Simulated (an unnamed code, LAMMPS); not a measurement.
# Glassy ZnIn2Ga2O7 (108 atoms): cost and accuracy of settings

One fixed geometry of glassy ZnIn2Ga2O7 (108 atoms) is solved on a ladder of settings. A setting counts as converged where the r.m.s. difference of forces stays under 1 % of the r.m.s. force.

Main program and level: unnamed code; Kohn-Sham DFT, PBE, PAW (set soft_2), plane waves.

Measured values to set the calculation against. The optical gap of an amorphous indium gallium zinc oxide film sputtered in pure argon was obtained from UV-visible absorption (“Argon and Oxygen Gas Flow Rate Dependency of Sputtering-Based Indium-Gallium-Zinc Oxide Thin-Film Transistors”, 2023, PMC10383919): optical gap 3.63 eV.

### Step 1. The structure

The cell holds 108 atoms: 18 Ga, 18 In, 63 O and 9 Zn. Its edges and angles: a = 10.883 Å, b = 10.883 Å, c = 10.883 Å, α = 90.0°, β = 90.0°, γ = 90.0°. 108 atoms (18 Fe, 18 Sc, 63 O, 9 Zn) placed at random at 4.03 g/cm³, melted at 4500 K for 20 ps at fixed volume with the Morse and Coulomb pair potential with partial charges (Pedone, Malavasi, Menziani, Cormack and Segre, J. Phys. Chem. B 110, 11780 (2006)). Quenched from 4500 K to 300 K at 10 K/ps and fixed volume, held 20 ps at zero pressure. Then Fe was replaced by Ga, Sc was replaced by In (the potential has no terms for the new elements, so the cell is a start for a DFT relaxation).

What the set-up can't give: The quench rate of 10 K/ps is many orders above laboratory rates, so the cell is likely richer in defects and strain than a real sample. The starting topology of bonds comes from the classical model, and needn't be the one that DFT or experiment would give. Sampling is at Γ alone, for a cell whose shortest periodic width is 11 Å.

### Step 2. The classical run that made the cell

A classical potential makes the cell.

This step: classical MD, Morse and Coulomb pair potential with partial charges (Pedone, Malavasi, Menziani, Cormack and Segre, J. Phys. Chem. B 110, 11780 (2006)) (LAMMPS 22 Jul 2025 - Update 4).

The input, in.lmp:

```
# melt-quench of Fe18Sc18O63Zn9
units metal
atom_style charge
boundary p p p
region box block 0 11.1973 0 11.1973 0 11.1973
create_box 4 box
mass 1 55.8450   # Fe
mass 2 44.9559   # Sc
mass 3 15.9990   # O
mass 4 65.3800   # Zn
create_atoms 1 random 18 96985 NULL overlap 1.5 maxtry 2000
create_atoms 2 random 18 96992 NULL overlap 1.5 maxtry 2000
create_atoms 3 random 63 96999 NULL overlap 1.5 maxtry 2000
create_atoms 4 random 9 97006 NULL overlap 1.5 maxtry 2000
pair_style hybrid/overlay pedone 5.5 coul/long 8.0
pair_coeff * * coul/long
pair_coeff 1 3 pedone 0.418981 1.620376 2.382183 2   # Fe-O
pair_coeff 2 3 pedone 0.000333 3.144445 3.200000 2.6   # Sc-O
pair_coeff 3 3 pedone 0.042395 1.379316 3.618701 22   # O-O
pair_coeff 3 4 pedone 0.001221 3.150679 2.851850 1   # Zn-O
set type 1 charge 1.8
set type 2 charge 1.8
set type 3 charge -1.2
set type 4 charge 1.2
kspace_style pppm 1.0e-4
neigh_modify delay 0 every 1 check yes
thermo_style custom step time temp pe press density
thermo_modify norm yes
timestep 0.002
thermo 100
min_style cg
minimize 1e-4 1e-4 200 2000
reset_timestep 0
velocity all create 4500 96986 mom yes dist gaussian
# [... 11 lines left out ...]
fix md all nvt temp 4500 300 0.2
run 210000 post no
unfix md
thermo 3333
fix md all npt temp 300 300 0.2 iso 0 0 2
run 10000 post no
unfix md
write_dump all custom glass.dump id type xs ys zs modify sort id
```

Run with:

```
$ lmp -in in.lmp -log none -nocite
```

Numbers of over 12 decimals in the logs are rounded to 6 here.

The program printed:

```text
LAMMPS (22 Jul 2025 - Update 4)
Created orthogonal box = (0 0 0) to (11.1973 11.1973 11.1973)
Created 18 atoms
Created 18 atoms
Created 63 atoms
Created 9 atoms
PPPM initialization ...
  G vector (1/distance) = 0.37995641
  grid = 12 12 12
  estimated relative force accuracy = 5.4950828e-05
   Step          Time           Temp          PotEng         Press         Density
         0   0              0             -2.8914035      878392.66      4.0342421
        72   0.144          0             -11.377347     -44396.021      4.0342421
Loop for 72 steps with 108 atoms
Minimization stats:
  Stopping criterion = energy tolerance
  Energy initial, next-to-last, final =
     -2.89140350429881  -11.3762684882245   -11.377347063847
  Force two-norm initial, final = 301.69694 2.1241183
  Iterations, force evaluations = 72 96
   Step          Time           Temp          PotEng         Press         Density
[... 7 lines left out ...]
      3332   6.664          4407.1316     -10.849001      38489.778      4.0342421
      4998   9.996          4689.0651     -10.765555      69462.819      4.0342421
      6664   13.328         4406.1829     -10.87188       63676.973      4.0342421
      8330   16.66          4839.8904     -10.791157      44727.811      4.0342421
      9996   19.992         5009.1753     -10.821252      81487.818      4.0342421
[... 1 line left out ...]
Loop for 10000 steps with 108 atoms
   Step          Time           Temp          PotEng         Press         Density
[... 12 lines left out ...]
Loop for 210000 steps with 108 atoms
   Step          Time           Temp          PotEng         Press         Density
[... 1 line left out ...]
    223311   446.622        255.36592     -11.532538     -6629.6078      4.3269739
    226644   453.288        277.63779     -11.531375     -5750.9018      4.3563679
    229977   459.954        255.49719     -11.522193     -6146.6467      4.3504118
    231000   462            304.90366     -11.533441     -8956.0406      4.3941266
Loop for 10000 steps with 108 atoms
```

### Step 3. Plane-wave single point

The first run fixes the reference, at a cutoff of 420 eV.

The input, input.yaml:

```yaml
crystal:
  lattice:
    - [10.88286, 0.0, 0.0]
    - [0.0, 10.88286, 0.0]
    - [0.0, 0.0, 10.88286]
  atoms:
    - { symbol: Ga, position: [0.13108, 0.13135, 0.86164] }
    - { symbol: Ga, position: [0.05982, 0.77508, 0.40518] }
    - { symbol: Ga, position: [0.09755, 0.9766, 0.60206] }
    - { symbol: Ga, position: [0.42246, 0.18357, 0.32038] }
    - { symbol: Ga, position: [0.46772, 0.46117, 0.56345] }
    - { symbol: Ga, position: [0.26273, 0.74977, 0.59675] }
    - { symbol: Ga, position: [0.2072, 0.50792, 0.43034] }
    - { symbol: Ga, position: [0.32019, 0.24024, 0.57501] }
    - { symbol: Ga, position: [0.45682, 0.45722, 0.28002] }
    - { symbol: Ga, position: [0.73199, 0.60577, 0.75876] }
    - { symbol: Ga, position: [0.4052, 0.706, 0.38957] }
    - { symbol: Ga, position: [0.59827, 0.69729, 0.55718] }
    - { symbol: Ga, position: [0.91449, 0.08257, 0.44849] }
    - { symbol: Ga, position: [0.96931, 0.8381, 0.80268] }
    - { symbol: Ga, position: [0.44968, 0.9576, 0.58068] }
    - { symbol: Ga, position: [0.6032, 0.96878, 0.34678] }
    - { symbol: Ga, position: [0.6224, 0.16825, 0.55571] }
    - { symbol: Ga, position: [0.78142, 0.8781, 0.52988] }
    - { symbol: In, position: [0.44805, 0.69078, 0.83629] }
    - { symbol: In, position: [0.6867, 0.59045, 0.31985] }
    - { symbol: In, position: [0.05796, 0.88739, 0.09629] }
    - { symbol: In, position: [0.4603, 0.90817, 0.1097] }
    - { symbol: In, position: [0.65752, 0.8792, 0.81141] }
    - { symbol: In, position: [0.18605, 0.37657, 0.13394] }
    - { symbol: In, position: [0.7353, 0.00931, 0.0493] }
    - { symbol: In, position: [0.24886, 0.96087, 0.36539] }
    - { symbol: In, position: [0.94132, 0.41482, 0.86518] }
    - { symbol: In, position: [0.79477, 0.3864, 0.52273] }
    - { symbol: In, position: [0.97283, 0.19653, 0.12497] }
    - { symbol: In, position: [0.84752, 0.10997, 0.72988] }
    - { symbol: In, position: [0.28267, 0.36366, 0.83028] }
    - { symbol: In, position: [0.81953, 0.81479, 0.26073] }
    - { symbol: In, position: [0.18976, 0.62012, 0.91417] }
    - { symbol: In, position: [0.95621, 0.61759, 0.59481] }
    - { symbol: In, position: [0.60025, 0.33187, 0.78814] }
    - { symbol: In, position: [0.10688, 0.25557, 0.38219] }
    - { symbol: O, position: [0.53635, 0.56705, 0.43363] }
    - { symbol: O, position: [0.39357, 0.36702, 0.68314] }
    - { symbol: O, position: [0.23624, 0.2725, 0.98675] }
    - { symbol: O, position: [0.45012, 0.76002, 0.23211] }
    - { symbol: O, position: [0.75677, 0.57252, 0.57531] }
    - { symbol: O, position: [0.04913, 0.15892, 0.54782] }
    - { symbol: O, position: [0.27, 0.72593, 0.7719] }
    - { symbol: O, position: [0.90432, 0.66959, 0.7747] }
    - { symbol: O, position: [0.11394, 0.46815, 0.82156] }
    - { symbol: O, position: [0.61778, 0.35211, 0.59586] }
    - { symbol: O, position: [0.07533, 0.7858, 0.62011] }
    - { symbol: O, position: [0.87472, 0.90963, 0.10308] }
    - { symbol: O, position: [0.54703, 0.59266, 0.69648] }
    - { symbol: O, position: [0.66488, 0.77357, 0.39522] }
    - { symbol: O, position: [0.36703, 0.33375, 0.19421] }
    - { symbol: O, position: [0.67271, 0.15092, 0.75053] }
    - { symbol: O, position: [0.17673, 0.57154, 0.09068] }
    - { symbol: O, position: [0.83042, 0.95082, 0.84562] }
    - { symbol: O, position: [0.77796, 0.1795, 0.11006] }
    - { symbol: O, position: [0.29904, 0.03046, 0.93325] }
    - { symbol: O, position: [0.75632, 0.44152, 0.8451] }
    - { symbol: O, position: [0.21513, 0.21252, 0.73236] }
    - { symbol: O, position: [0.08391, 0.97846, 0.77538] }
    - { symbol: O, position: [0.43578, 0.09224, 0.16832] }
    - { symbol: O, position: [0.47757, 0.89302, 0.75774] }
    - { symbol: O, position: [0.80197, 0.9741, 0.36658] }
    - { symbol: O, position: [0.96682, 0.2265, 0.81599] }
    - { symbol: O, position: [0.43296, 0.33906, 0.42431] }
    - { symbol: O, position: [0.45411, 0.13319, 0.59534] }
    - { symbol: O, position: [0.14696, 0.19778, 0.20507] }
    - { symbol: O, position: [0.06525, 0.95305, 0.41626] }
    - { symbol: O, position: [0.33127, 0.56224, 0.30469] }
    - { symbol: O, position: [0.24135, 0.77511, 0.41271] }
    - { symbol: O, position: [0.26644, 0.95229, 0.58797] }
    - { symbol: O, position: [0.36017, 0.51951, 0.90774] }
    - { symbol: O, position: [0.64416, 0.92267, 0.18934] }
    - { symbol: O, position: [0.07354, 0.60572, 0.45033] }
    - { symbol: O, position: [0.63175, 0.98133, 0.54562] }
    - { symbol: O, position: [0.71657, 0.78532, 0.66744] }
    - { symbol: O, position: [0.32124, 0.58349, 0.54722] }
    - { symbol: O, position: [0.57362, 0.51742, 0.17385] }
    - { symbol: O, position: [0.20193, 0.35633, 0.52036] }
    [... 24 atom lines left out ...]
    - { symbol: Zn, position: [0.41841, 0.24349, 0.05558] }
    - { symbol: Zn, position: [0.74389, 0.24121, 0.26834] }
    - { symbol: Zn, position: [0.2405, 0.87339, 0.88646] }
    - { symbol: Zn, position: [0.23884, 0.08839, 0.09583] }
    - { symbol: Zn, position: [0.02445, 0.57719, 0.20238] }
    - { symbol: Zn, position: [0.66133, 0.62292, 0.05414] }
kpoints:
  mp_grid: { grid: [1, 1, 1] }
hamiltonian:
  xc: pbe
scf:
  occupations: { method: fermi_dirac, width: 0.05 }
output:
  forces: true
  stress: true
  populations: true
  dos:
    method: { smearing: { sigma: 0.15 } }
    de: 0.1
    projected: { site_lists: { Ga: [Ga], In: [In], O: [O], Zn: [Zn] } }
  eigenvalues: true
  write_density: true
  write_potential: true
  volumetric_format: npy
  elf: true
```

Run with:

```
$ dft run input.yaml --threads 4 --pin off --max-ram 8192MiB --backend cpu --events-out ev --progress --plain --runs-dir out
```

The program printed:

```text
Engine: dft, aarch64-unknown-linux-gnu
Pseudopotentials: kind: paw
Pseudopotential: Ga, paw, valence charge 13, recommended cutoff 420 eV (normal), Ga.paw
Pseudopotential: In, paw, valence charge 13, recommended cutoff 420 eV (normal), In.paw
Pseudopotential: O, paw, valence charge 6, recommended cutoff 420 eV (normal), O.paw
Pseudopotential: Zn, paw, valence charge 12, recommended cutoff 420 eV (normal), Zn.paw
Functional definition: PBE
  parameter kappa = 0.804
  parameter beta = 0.066725
  exchange = pbe_x(kappa = kappa, mu = beta*pi^2/3)
  correlation = pbe_c(beta = beta)
Crystal: 108 atoms, lattice volume = 1288.929 Å³
Basis set: ecut = 420 eV, 25269 PW (Γ), exchange–correlation on 150×150×150 points (8 copies of the dense FFT grid, shifted against one another)
Bands: 585, of which v1, the nominal top of the filled ones, is band 477 counted from 1 (476 counted from 0)
Symmetry: 1 space group operations
Space group: P1 (ITA 1), of the structure as read, at distance tolerance 1.1e-4 Å
k-points: 1
Non-local potential: Ga, projectors of the file, l = 0: 2, l = 1: 2, l = 2: 3, l = 3: 1
Non-local potential: In, projectors of the file, l = 0: 2, l = 1: 2, l = 2: 2, l = 3: 2
Non-local potential: O, projectors of the file, l = 0: 2, l = 1: 2, l = 2: 1
Non-local potential: Zn, projectors of the file, l = 0: 2, l = 1: 2, l = 2: 3, l = 3: 1
PAW form: soft (Blöchl's): semilocal exchange-correlation on the pseudo side does not see the compensation charge
PAW one-centre angular grid: Ga, 590 points (default); XC on 64 Gauss nodes
PAW one-centre angular grid: In, 590 points (default); XC on 64 Gauss nodes
PAW one-centre angular grid: O, 110 points (default); XC on 64 Gauss nodes
PAW one-centre angular grid: Zn, 590 points (default); XC on 64 Gauss nodes
Initial density: superposition of atomic densities (neutral atoms: chi_scale 0, normalization atom), corrected by the library's trained network
Initial wavefunctions: pseudopotential atomic-orbital guess
Functional: x = pbe(κ = 0.804, μ = 0.219515), c = pbe(β = 0.066725)
SCF iter   1: F=—  HF=-234470.358704 eV  |F-HF|=—  |Δ(HF+E_count)|=         —  Δρ=2.72e-3  dr2=1.53e-1  ethr=1.77e-3  ⟨swp⟩=6.0  Hψ=2223  notcnv=0  defer=4
preconditioner: auto → Resta (q_TF=auto, 2.595 Å⁻¹)  ε∞=5.0  [insulator: Δε(μ)=1.013 eV  Ē_g=15.973 eV  σ=0.050 eV  W_gap=1.00  n_scr=388 (ndim 8)  ℏωp=31.9 eV  f_vac=0.075  D(μ)=0.00/eV (n_scr^D=0)  ε∞_Penn≈5.0]
SCF iter   2: F=—  HF=-234470.333143 eV  |F-HF|=—  |Δ(HF+E_count)|=   2.56e-2  Δρ=1.43e-3  dr2=3.55e-2  ethr=1.60e-5  ⟨swp⟩=2.0  Hψ=1142  notcnv=0  defer=75
SCF iter   3: F=—  HF=-234470.331272 eV  |F-HF|=—  |Δ(HF+E_count)|=   1.87e-3  Δρ=6.74e-4  dr2=1.11e-2  ethr=3.72e-6  ⟨swp⟩=2.0  Hψ=902  notcnv=0  defer=75
SCF iter   4: F=—  HF=-234470.330091 eV  |F-HF|=—  |Δ(HF+E_count)|=   1.18e-3  Δρ=2.48e-4  dr2=8.99e-4  ethr=1.17e-6  ⟨swp⟩=2.0  Hψ=903  notcnv=0  defer=75
SCF iter   5: F=—  HF=-234470.330207 eV  |F-HF|=—  |Δ(HF+E_count)|=   1.16e-4  Δρ=1.41e-4  dr2=2.71e-4  ethr=9.43e-8  ⟨swp⟩=2.0  Hψ=917  notcnv=0  defer=75
SCF iter   6: F=—  HF=-234470.330267 eV  |F-HF|=—  |Δ(HF+E_count)|=   6.01e-5  Δρ=5.02e-5  dr2=3.62e-5  ethr=2.85e-8  ⟨swp⟩=2.0  Hψ=918  notcnv=0  defer=75
SCF iter   7: F=—  HF=-234470.327971 eV  |F-HF|=—  |Δ(HF+E_count)|=   2.30e-3  Δρ=2.84e-5  dr2=1.09e-5  ethr=3.80e-9  ⟨swp⟩=2.0  Hψ=962  notcnv=0  defer=75
SCF iter   8: F=—  HF=-234470.327979 eV  |F-HF|=—  |Δ(HF+E_count)|=   7.51e-6  Δρ=9.67e-6  dr2=1.73e-6  ethr=1.14e-9  ⟨swp⟩=2.0  Hψ=955  notcnv=0  defer=75
SCF iter   9: F=—  HF=-234470.327981 eV  |F-HF|=—  |Δ(HF+E_count)|=   2.10e-6  Δρ=6.92e-6  dr2=5.82e-7  ethr=1.81e-10  ⟨swp⟩=2.0  Hψ=958  notcnv=0  defer=75
SCF iter  10: F=—  HF=-234470.327981 eV  |F-HF|=—  |Δ(HF+E_count)|=   2.04e-7  Δρ=2.66e-6  dr2=1.01e-7  ethr=6.10e-11  ⟨swp⟩=2.0  Hψ=956  notcnv=0  defer=75
SCF iter  11: F=-234470.327981 eV  HF=-234470.327981 eV  |F-HF|=1.46e-10  |Δ(HF+E_count)|=   9.50e-8  Δρ=1.47e-6  dr2=2.93e-8  ethr=1.05e-11  ⟨swp⟩=15.0  Hψ=4589  notcnv=0
SCF 1 converged in 11 iterations: F = -234470.327981 eV  dr2 = 2.93e-8
  greatest PAW one-centre occupation: 0.998 electrons in one spin orbital (limit 2), on the Ga atom at site 1 (counted from 0), in its partial waves of l = 2
SCF converged after 11 iterations
Free energy (F): -234470.327981 eV
Harris-Foulkes:  -234470.327981 eV  (|F-HF|=1.46e-10)
Internal energy: -234470.327812 eV  (E = F + TS)
E sigma→0 (E₀):  -234470.327897 eV
Entropy (-TS):   -0.000169 eV (-0.002 meV/atom)
Fermi energy:    8.857402 eV
--- Per-component energies (eV) ---
  E_band       = -302.196664
  E_kinetic    = 18782.210845
  E_local      = -100568.810543  (includes V_loc(G=0)·N_el)
  E_nonlocal   = 23101.885325
  E_hartree    = 43390.512105
  E_xc         = -10945.201933
  E_vxc        = -9174.691149  (∫ρ·V_xc dr)
  E_paw        = -137331.699549  (= ΣΔE_a)
  E_vpaw       = -19223.945934  (= ΣTr[D̂ρ^β])
  E_aug_tail   = 0.149236  (compensation charges beyond the density's cutoff)
  E_ewald      = -70899.373298
  E_smearing   = -0.000169  (= −TS)
  E_closure    = -0.000000  (closes the sum)
  Σ components = -234470.327981   (vs F -234470.327981, Δ=0.00e0)
--- Forces (eV/Å), atoms counted from 1 ---
  atom   1  Ga    -0.43551146    -0.85805349     0.49031250
  atom   2  Ga    -0.26527530     0.06348475     0.81968823
  atom   3  Ga    -0.65661527     0.05940381    -0.37092729
  atom   4  Ga     0.80478899     0.29234661     0.51840521
  atom   5  Ga     0.16051346     0.28707427    -0.14332565
  atom   6  Ga    -0.86355889     0.18395489     0.65031923
  atom   7  Ga     1.14609700     0.06796562     0.35369066
  atom   8  Ga     0.64507421    -0.26079459    -0.23576894
  atom   9  Ga     0.18677266    -1.82397822     0.10298529
  atom  10  Ga    -0.12820860    -0.06729234    -0.47658474
  atom  11  Ga    -0.25900150    -0.47128673    -0.68918684
  atom  12  Ga     1.40797113    -0.58903011     0.28417263
  atom  13  Ga    -0.32274381    -0.01412085     0.35769262
  atom  14  Ga     0.38686919    -0.07718607    -0.05848030
[...]
atom 107  Zn     0.34563370    -0.31459181     0.32992439
  atom 108  Zn    -0.79689847    -0.01352711    -0.51777987
  max |Σ_I F_I| component: 3.18e-5 eV/Å
--- Stress (GPa, compression-positive) ---
       10.867673       2.260598      -1.223537
        2.260598       8.250834       1.118106
       -1.223537       1.118106       9.652168
  P = ⅓ Tr σ = 9.5902 GPa (95.902 kbar)
--- Band table (eV) ---
  k-point 0: bands = ["-10.8421", "-10.3571", "-10.2805", "-10.2621", [... 569 levels ...], "18.2719", "18.3129", "18.3961", "18.4458", "18.5269", "18.5820", "18.6215", "18.6548", "18.6964", "18.7690", "18.8086", "18.8116"]
--- Löwdin populations: 108 sites ---
  site symbol       q [e]
     0     Ga     12.1061
     1     Ga     12.0476
     2     Ga     12.0235
[...]
107     Zn     10.5136
  spilling = 0.004084 (of n_electrons = 954.000000)
```

Elapsed: 48 s, on 4 threads of Arm Neoverse V1, shared host; peak memory 2.3 GiB; 3.1 min of CPU time.

The column dr2 measures how far the density is from self-consistency, as an energy; F and HF (Harris–Foulkes) agree once it is small.

Numbers from this run:

| Property | Result |
| --- | --- |
| free energy | -234470.3280 eV |
| free energy per atom | -2171.0216 eV/atom |
| SCF cycles | 11 |
| pressure | 9.59 GPa |
| r.m.s. force component | 0.7365 eV/Å |
| longest force | 2.849 eV/Å |
| Fermi energy | 8.857 eV |
| gap (highest filled to lowest empty level) | 0.978 eV |
| spilling of the projection | 0.004084 |

The r.m.s. force component of 0.74 eV/Å and the pressure of 9.6 GPa set the scale for the differences below.

[end of part 1 of 3]

[Logs are printed without paths, hosts, clocks, repeated set-up lines and the standing remarks that a program may print on its own settings, such as how far it seeks lower states.]

[Hosts, paths, dates, database ids (printed as entryN), source tags and the programs' standing remarks are cut or masked in the printed files.]
